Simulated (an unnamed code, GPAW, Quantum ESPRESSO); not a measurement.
# Bands by layer and vacuum level of the (100) face of bcc Na (6-atom slab), part 2 of 8

Aim: the bands that angle-resolved photoemission would see on the (100) face of bcc Na (6-atom slab), and the vacuum level.

unnamed code, Quantum ESPRESSO 7.5 and GPAW 26.7.0; DFT, LDA, plane-wave PAW, default files, scalar-relativistic (the session's first sound run).

So far, work function, upper face (eV): step 3 (relaxing the atoms) 2.79.

### Step 4. Bands by layer

This is the main run. States are solved along the surface zone's path and weighed by where they lie along the normal, since photoemission sees the top layers.

File input.yaml:

```yaml
crystal:
  lattice:
    - [4.282, 0.0, 0.0]
    - [0.0, 4.282, 0.0]
    - [0.0, 0.0, 26.705]
  atoms:
    - { symbol: Na, position: [1.0, 1.0, 0.6784672897] }
    - { symbol: Na, position: [0.5, 0.5, 0.6097064892] }
    - { symbol: Na, position: [1.0, 1.0, 0.540086126] }
    - { symbol: Na, position: [0.5, 0.5, 0.459913874] }
    - { symbol: Na, position: [1.0, 1.0, 0.3902935108] }
    - { symbol: Na, position: [0.5, 0.5, 0.3215327103] }
kpoints:
  mp_grid: { grid: [10, 10, 1] }
scf:
  occupations: { method: fermi_dirac, width: 0.05 }
  n_extra_bands: 14
hamiltonian:
  xc: lda
  pseudopotentials: { kind: paw }
output:
  forces: true
  write_potential: true
  volumetric_format: []
  efg: { contact_densities: true }
  dos:
    projected: true
    de: 0.05
    e_range: [-30, 12]
    method: { smearing: { sigma: 0.15, scheme: gaussian } }
  eigenstates:
    kpoints:
      - [0.5, 0.5, 0.0]
      - [0.475, 0.475, 0.0]
      - [0.45, 0.45, 0.0]
      - [0.425, 0.425, 0.0]
      - [0.4, 0.4, 0.0]
      - [0.375, 0.375, 0.0]
      # [... 40 more points ...]
      - [0.5, 0.42857143, 0.0]
      - [0.5, 0.46428571, 0.0]
    e_range: [-8.0, 4.0]
    unfold:
      supercell_matrix: [[1, 0, 0], [0, 1, 0], [0, 0, 1]]
      layers:
        axis: 3
        edges: [0.171748, 0.425104, 0.425204, 0.574796, 0.574896, 0.828251]
```

Started as:

```bash
$ dft run input.yaml --threads 8 --pin off --max-ram 14336MiB --backend cpu --events-out ev --progress --plain --runs-dir out
```

Numbers of over 12 decimals in the logs are rounded to 6 here.

Output:

```text
[...]
Crystal: 6 atoms, lattice volume = 489.650 Å³
Basis set: ecut = 420 eV, 9497 PW (Γ)
Bands: 41, of which v1, the nominal top of the filled ones, is band 27 counted from 1 (26 counted from 0)
Symmetry: 16 space group operations
[...]
k-points: 21 of 100
[...]
SCF iter   1: F=—  HF=-8799.049084 eV  |F-HF|=—  |Δ(HF+E_count)|=         —  Δρ=3.78e-3  dr2=2.13e-1  ethr=1.77e-3  ⟨swp⟩=8.7  Hψ=4309  notcnv=0  defer=34
[...]
SCF iter   7: F=-8799.012457 eV  HF=-8799.012457 eV  |F-HF|=6.20e-9  |Δ(HF+E_count)|=  7.79e-10  Δρ=1.47e-6  dr2=7.72e-9  ethr=1.62e-10  ⟨swp⟩=6.4  Hψ=4665  notcnv=0
SCF 1 converged in 7 iterations: F = -8799.012457 eV  dr2 = 7.72e-9
[...]
SCF converged after 7 iterations
Free energy (F): -8799.012457 eV
[...]
Internal energy: -8798.987585 eV  (E = F + TS)
E sigma→0 (E₀):  -8799.000021 eV
Entropy (-TS):   -0.024872 eV (-4.145 meV/atom)
Fermi energy:    -0.785480 eV
[...]
--- Forces (eV/Å), atoms counted from 1 ---
  atom   1  Na     0.00000000     0.00000000     0.01932498
  atom   2  Na     0.00000000     0.00000000    -0.02069656
  atom   3  Na     0.00000000     0.00000000    -0.09857782
  atom   4  Na     0.00000000     0.00000000     0.09857782
  atom   5  Na     0.00000000     0.00000000     0.02069656
  atom   6  Na     0.00000000     0.00000000    -0.01932498
  max |Σ_I F_I| component: 0.00e0 eV/Å
[...]
atom   1  Na V_zz =    +0.209462   η = 0.0000   by run symmetry: allowed
            electrostatic potential = -968.193135 V   contact ρ = 5839.382552 e/Å³
  atom   2  Na V_zz =    +0.078982   η = 0.0000   by run symmetry: allowed
            electrostatic potential = -968.589442 V   contact ρ = 5839.255904 e/Å³
  atom   3  Na V_zz =    -0.052359   η = 0.0000   by run symmetry: allowed
            electrostatic potential = -968.582970 V   contact ρ = 5839.155106 e/Å³
  atom   4  Na V_zz =    -0.052359   η = 0.0000   by run symmetry: allowed
            electrostatic potential = -968.582970 V   contact ρ = 5839.155106 e/Å³
  atom   5  Na V_zz =    +0.078982   η = 0.0000   by run symmetry: allowed
            electrostatic potential = -968.589442 V   contact ρ = 5839.255904 e/Å³
  atom   6  Na V_zz =    +0.209462   η = 0.0000   by run symmetry: allowed
            electrostatic potential = -968.193135 V   contact ρ = 5839.382552 e/Å³
--- Band table (eV; the first three rows and the last of 21) ---
  k-point 0: bands = [... 23 lower, -25.7260, -3.9418, -3.4005, -2.3527, -1.2098, -0.0651, 1.0203, 1.7234, ... 10 higher]
  k-point 1: bands = [... 23 lower, -25.7266, -3.8573, -3.3167, -2.2703, -1.1287, 0.0135, 1.0972, 1.8011, ... 10 higher]
  k-point 2: bands = [... 23 lower, -25.7270, -3.6046, -3.0662, -2.0238, -0.8860, 0.2468, 1.1695, 1.3747, ... 10 higher]
  k-point 20: bands = [... 23 lower, -25.7256, -0.0462, -0.0462, 0.3278, 0.3278, 0.4277, 0.4277, 0.8977, ... 10 higher]
```

It took 15 s on 8 threads of Arm Neoverse N1, shared host; peak memory 1.3 GiB; 1.9 min of CPU time.

This step gave:

```
free energy                                    : -8799.0125 eV
energy at zero smearing                        : -8799.0000 eV
smearing term TS                               : 0.02487 eV
Fermi energy                                   : -0.7855 eV
share of occupied states in no projected shell : 0.0052 of the occupied states in the window
DOS at the Fermi level                         : 3.091 states/eV/cell
work function, upper face                      : 2.845 eV
work function, lower face                      : 2.845 eV
```

A(k,E), total over k along the path and E. Zero: Fermi level.

Ten even steps from '_' (0.01 eV⁻¹) to '@' (5.16 eV⁻¹), each cell a mean:
```
********++++****%%**--::::::==++==--==----==========######**
######==++==++##++--::::::::--====--::----::::....--##@@****
##%%******##**--::::::::::::::--==--==----::--======::**@@%%
@@%%######==----::..............--==------==--::::::==++**@@
@@##**==----......::::::::::::::::--------::::--====----**@@
--==--::::..::::..................::==----====--::::==**++--
__::--::..::....::::..........::::..::==--::::--==++++==..__
____::--::..::........::::::........::::==++++++++++--..____
______::::::....::......__......::::..::==++++==::..________
________..::::......::::::::::......::--::....______________
__________..::::::..............::::::..____________________
____________..::::::::::::::::::::::..______________________
________________..::::::::::::::..__________________________
____________________________________________________________
____________________________________________________________
____________________________________________________________
____________________________________________________________
____________________________________________________________
____________________________________________________________
____________________________________________________________
____________________________________________________________
____________________________________________________________
```
Columns: k along the path (Å⁻¹) from 0 to 2.50; rows upwards: E (eV) from -7.7 to 3.07.

A(k,E), top over k along the path and E. Zero: Fermi level.

Ten even steps from '0' (0.00 eV⁻¹) to '9' (1.76 eV⁻¹), each cell a mean:
```
677756666421112433433555447886
777555664211112343233222237966
886768632222222343433334543698
987764332111111135333443224569
865433112222222223443223443378
343221221111111113433443225653
013212112221112221144223565310
001321211112221111224666542000
000122112111011122124443210000
000012311122222111321110000000
000001233211111133210000000000
000000012333333321000000000000
000000000122222110000000000000
000000000000000000000000000000
000000000000000000000000000000
000000000000000000000000000000
000000000000000000000000000000
000000000000000000000000000000
000000000000000000000000000000
000000000000000000000000000000
000000000000000000000000000000
000000000000000000000000000000
```
Columns: k along the path (Å⁻¹) from 0 to 2.50; rows upwards: E (eV) from -7.7 to 3.07.

A(k,E), middle over k along the path and E. Zero: Fermi level.

Ten even steps from '_' (0.00 eV⁻¹) to '@' (1.82 eV⁻¹), each cell a mean:
```
====++++--==----++==..______::::::::::....::::::::==**==++++
****##==--::==++==::________..--::::..::..........::**##==**
**##======**++==..............::--..::......::::--::::##@@**
%%##******==--....______________--::..::::::::....::==++##%%
@@##**++--::..__........__........--::::::..::::====::::==@@
====::::::......__________________::==::--====--::..::==**==
..::::....::..........______........::==::....::::--++++::..
____::::....::..____..........____..::--==----==++**--..____
______::::......::....______....::......==****++--..________
________::::....__..::::::::::........::::......____________
__________..--::....____________..::--::____________________
____________..::--::..........::--::..______________________
________________..::----------::..__________________________
______________________......________________________________
____________________________________________________________
____________________________________________________________
____________________________________________________________
____________________________________________________________
____________________________________________________________
____________________________________________________________
____________________________________________________________
____________________________________________________________
```
Columns: k along the path (Å⁻¹) from 0 to 2.50; rows upwards: E (eV) from -7.7 to 3.07.

Peaks of A(k,E) at the labelled points: for each region the eleven nearest the zero at most, each over 6 % of that point's highest, and the highest may be left out; weight and spread sum the levels within three half widths or 0.3 eV, so near peaks share levels. Peaks of the spectral function, the first 40 of 50 rows:

| point | weight on | E (eV) | A (1/eV) | weight near the peak | rms spread of levels (eV) |
| --- | --- | --- | --- | --- | --- |
| M | total | 0.78 | 4.737 | 6 | 0.204 |
| M | total | 1.16 | 7.194 | 8 | 0.336 |
| M | total | 1.68 | 4.756 | 8 | 0.437 |
| M | total | 2.22 | 4.507 | 6 | 0.407 |
| M | total | 2.68 | 4.32 | 4 | 0.233 |
| M | top | 1.18 | 2.479 | 2.661 | 0.327 |
| M | top | 1.68 | 1.746 | 2.795 | 0.421 |
| M | top | 2.22 | 1.502 | 2.12 | 0.416 |
| M | top | 2.68 | 1.547 | 1.363 | 0.232 |
| M | middle | 0.76 | 2.051 | 2.187 | 0.2 |
| M | middle | 1.12 | 2.321 | 2.672 | 0.333 |
| M | middle | 1.68 | 1.261 | 2.405 | 0.47 |
| M | middle | 2.22 | 1.498 | 1.756 | 0.382 |
| M | middle | 2.66 | 1.224 | 1.27 | 0.231 |
| Γ | total | -3.14 | 1.829 | 2 | 0.271 |
| Γ | total | -2.62 | 1.868 | 2 | 0.271 |
| Γ | total | -1.56 | 1.744 | 1 | 0 |
| Γ | total | -0.42 | 1.736 | 1 | 0 |
| Γ | total | 0.72 | 1.751 | 1 | 0 |
| Γ | total | 1.8 | 1.839 | 1 | 0 |
| Γ | total | 2.5 | 1.926 | 1 | 0 |
| Γ | top | -3.14 | 0.498 | 0.683 | 0.261 |
| Γ | top | -2.62 | 0.764 | 0.683 | 0.261 |
| Γ | top | -1.56 | 0.577 | 0.328 | 0 |
| Γ | top | -0.42 | 0.647 | 0.375 | 0 |
| Γ | top | 0.72 | 0.698 | 0.407 | 0 |
| Γ | top | 1.8 | 0.606 | 0.344 | 0 |
| Γ | top | 2.5 | 0.363 | 0.174 | 0 |
| Γ | middle | -3.16 | 0.831 | 0.633 | 0.221 |
| Γ | middle | -2.64 | 0.337 | 0.633 | 0.221 |
| Γ | middle | -1.56 | 0.582 | 0.344 | 0 |
| Γ | middle | -0.42 | 0.422 | 0.244 | 0 |
| Γ | middle | 0.72 | 0.283 | 0.158 | 0 |
| Γ | middle | 1.8 | 0.324 | 0.187 | 0 |
| Γ | middle | 2.5 | 0.134 | 0.054 | 0 |
| X | total | -1.08 | 3.669 | 4 | 0.265 |
| X | total | -0.56 | 3.745 | 4 | 0.265 |
| X | total | 0.46 | 3.484 | 2 | 0 |
| X | total | 1.58 | 3.438 | 2 | 0 |
| X | total | 2.76 | 3.419 | 2 | 0 |

The DOS has structure finer than the step of the table below, so its rows give means over 1 eV, whole bins alone (the curve runs from -27.3 to 4.08 eV). Peaks (eV: height): total -24.9: 83.2; Na 3s -2.3: 1.71, -1.1: 2.87, -0.1: 3.06, 1.7: 1.96; Na 3p* 2.8: 5.51, 3.9: 7.77; Na 2p -24.9: 83.2.

* holds the states left over by the projection beside any projected weight of its own. Table of DOS by E, zero at the Fermi level; means over each step; values in states/eV/cell:

| E (eV) | total | Na 3s | Na 3p* | Na 2p |
| --- | --- | --- | --- | --- |
| -26 | 0.962 | 3.7e-4 | 0 | 0.961 |
| -25 | 35.0 | 0.0173 | 0 | 35.0 |
| -24 | 0.00159 | 0 | 0 | 0.00159 |
| -23 | 0 | 0 | 0 | 0 |
| -22 | 0 | 0 | 0 | 0 |
| -21 | 0 | 0 | 0 | 0 |
| -20 | 0 | 0 | 0 | 0 |
| -19 | 0 | 0 | 0 | 0 |
| -18 | 0 | 0 | 0 | 0 |
| -17 | 0 | 0 | 0 | 0 |
| -16 | 0 | 0 | 0 | 0 |
| -15 | 0 | 0 | 0 | 0 |
| -14 | 0 | 0 | 0 | 0 |
| -13 | 0 | 0 | 0 | 0 |
| -12 | 0 | 0 | 0 | 0 |
| -11 | 0 | 0 | 0 | 0 |
| -10 | 0 | 0 | 0 | 0 |
| -9 | 0 | 0 | 0 | 0 |
| -8 | 0 | 0 | 0 | 0 |
| -7 | 0 | 0 | 0 | 0 |
| -6 | 0 | 0 | 0 | 0 |
| -5 | 0 | 0 | 0 | 0 |
| -4 | 8.8e-5 | 8.8e-5 | 0 | 0 |
| -3 | 0.575 | 0.573 | 0.00276 | 0 |
| -2 | 1.62 | 1.60 | 0.0205 | 0 |
| -1 | 2.26 | 2.18 | 0.0816 | 0 |
| 0 | 3.09 | 2.67 | 0.414 | 0 |
| 1 | 3.77 | 2.05 | 1.72 | 0 |
| 2 | 4.49 | 1.30 | 3.19 | 0 |
| 3 | 5.65 | 0.602 | 5.04 | 0 |

Simulated valence spectra by photon energy, shown to 13 eV, since a deeper line would dwarf them at some energies; the 100 % can be that line's tail at the edge; this run's widths, added to any smearing of the DOS itself: Gaussian 0.45 eV, Lorentzian 0.2 eV plus 0.08 an eV of depth. Table of intensity by binding energy, zero at the Fermi level; values in % of the maximum within 13 eV:

| binding energy (eV) | 21.2 eV | 40.8 eV | 1486.7 eV | 9251.7 eV |
| --- | --- | --- | --- | --- |
| -1.0 | 3.33 | 12.4 | 7.04 | 4.00 |
| -0.5 | 9.45 | 18.3 | 13.0 | 10.1 |
| 0.0 | 63.4 | 67.4 | 64.5 | 63.2 |
| 0.5 | 98.1 | 98.0 | 98.5 | 98.4 |
| 1.0 | 91.2 | 90.4 | 93.4 | 93.3 |
| 1.5 | 76.7 | 77.2 | 80.0 | 79.3 |
| 2.0 | 60.5 | 62.5 | 64.8 | 63.4 |
| 2.5 | 46.3 | 50.4 | 51.3 | 49.2 |
| 3.0 | 24.4 | 32.4 | 29.9 | 26.7 |
| 3.5 | 8.06 | 20.2 | 13.7 | 9.43 |
| 4.0 | 3.08 | 17.0 | 8.92 | 4.21 |
| 4.5 | 1.76 | 16.6 | 7.89 | 2.88 |
| 5.0 | 1.17 | 16.9 | 7.62 | 2.32 |
| 5.5 | 0.853 | 17.5 | 7.63 | 2.05 |
| 6.0 | 0.652 | 18.2 | 7.79 | 1.90 |
| 6.5 | 0.516 | 19.1 | 8.04 | 1.83 |
| 7.0 | 0.420 | 20.0 | 8.37 | 1.80 |
| 7.5 | 0.349 | 21.1 | 8.76 | 1.80 |
| 8.0 | 0.295 | 22.3 | 9.20 | 1.83 |
| 8.5 | 0.252 | 23.6 | 9.70 | 1.88 |
| 9.0 | 0.219 | 25.0 | 10.3 | 1.95 |
| 9.5 | 0.191 | 26.6 | 10.9 | 2.04 |
| 10.0 | 0.169 | 28.3 | 11.6 | 2.14 |
| 10.5 | 0.150 | 30.3 | 12.4 | 2.25 |
| 11.0 | 0.135 | 32.4 | 13.2 | 2.39 |
| 11.5 | - | 34.8 | 14.2 | 2.54 |
| 12.0 | - | 37.5 | 15.3 | 2.72 |
| 12.5 | - | 40.5 | 16.5 | 2.92 |

Maxima picked by a test of local sharpness, so broad peaks and shoulders can be missing; peaks within 0.45 eV of a curve's cut are left out. Valence peaks, by row:

| photon energy (eV) | binding energy (eV) | height (% of the maximum within 13 eV) | main shell | its share (%) |
| --- | --- | --- | --- | --- |
| 21.2 | 0.4 | 100 | Na 3s | 96.99 |
| 40.8 | 25.15 | 5005 | Na 2p | 100 |
| 40.8 | 0.4 | 100 | Na 3s | 85.42 |
| 1487 | 25.05 | 2024 | Na 2p | 99.99 |
| 1487 | 0.4 | 100 | Na 3s | 95.32 |
| 9252 | 25.05 | 348 | Na 2p | 99.93 |
| 9252 | 0.4 | 100 | Na 3s | 99.19 |

From the Fermi level. The planar mean, electrostatic potential by z:

z (Å), planar mean, electrostatic potential (eV) and a bar from the least value:
```
      0.0       2.84 ##############################
      0.5       2.84 ##############################
      1.0       2.84 ##############################
      1.5       2.84 ##############################
      2.0       2.84 ##############################
      2.5       2.84 ##############################
      3.0       2.84 ##############################
      3.5       2.84 ##############################
      4.0       2.84 ##############################
      4.5       2.84 ##############################
      5.0       2.83 ##############################
      5.5       2.80 ##############################
      6.0       2.74 ##############################
      6.5       2.61 #############################
      7.0       2.31 ###########################
      7.5       1.68 ########################
      8.0       0.08 ################
      8.5      -3.23 
      9.0      -1.37 #########
      9.5       0.49 ##################
     10.0      -1.18 ##########
     10.5      -3.15 
     11.0      -0.22 ###############
     11.5       0.41 ##################
     12.0      -2.18 #####
     12.5      -2.43 ####
     13.0       0.70 ###################
     13.5       1.14 ######################
     14.0      -0.94 ###########
     14.5      -3.10 #
     15.0      -0.22 ###############
     15.5       0.41 ##################
     16.0      -2.19 #####
     16.5      -2.58 ###
     17.0       0.26 #################
     17.5      -0.11 ###############
     18.0      -3.16 
     18.5      -1.43 #########
     19.0       1.25 ######################
     19.5       2.10 ##########################
     20.0       2.51 ############################
     20.5       2.70 #############################
     21.0       2.78 ##############################
     21.5       2.82 ##############################
     22.0       2.84 ##############################
     22.5       2.84 ##############################
     23.0       2.84 ##############################
     23.5       2.84 ##############################
     24.0       2.84 ##############################
     24.5       2.84 ##############################
     25.0       2.84 ##############################
     25.5       2.84 ##############################
     26.0       2.84 ##############################
     26.5       2.84 ##############################
```

[end of part 2 of 8]

[Logs are printed without paths, hosts, clocks, repeated set-up lines and the standing remarks that a program may print on its own settings, such as how far it seeks lower states.]

[Hosts, paths, dates, database ids (printed as entryN), source tags and the programs' standing remarks are cut or masked in the printed files.]

[Maps of the electrostatic potential energy from the unnamed code leave out the sawtooth potential of an applied field or a dipole correction, so their vacuum need not be flat; work functions include it.]
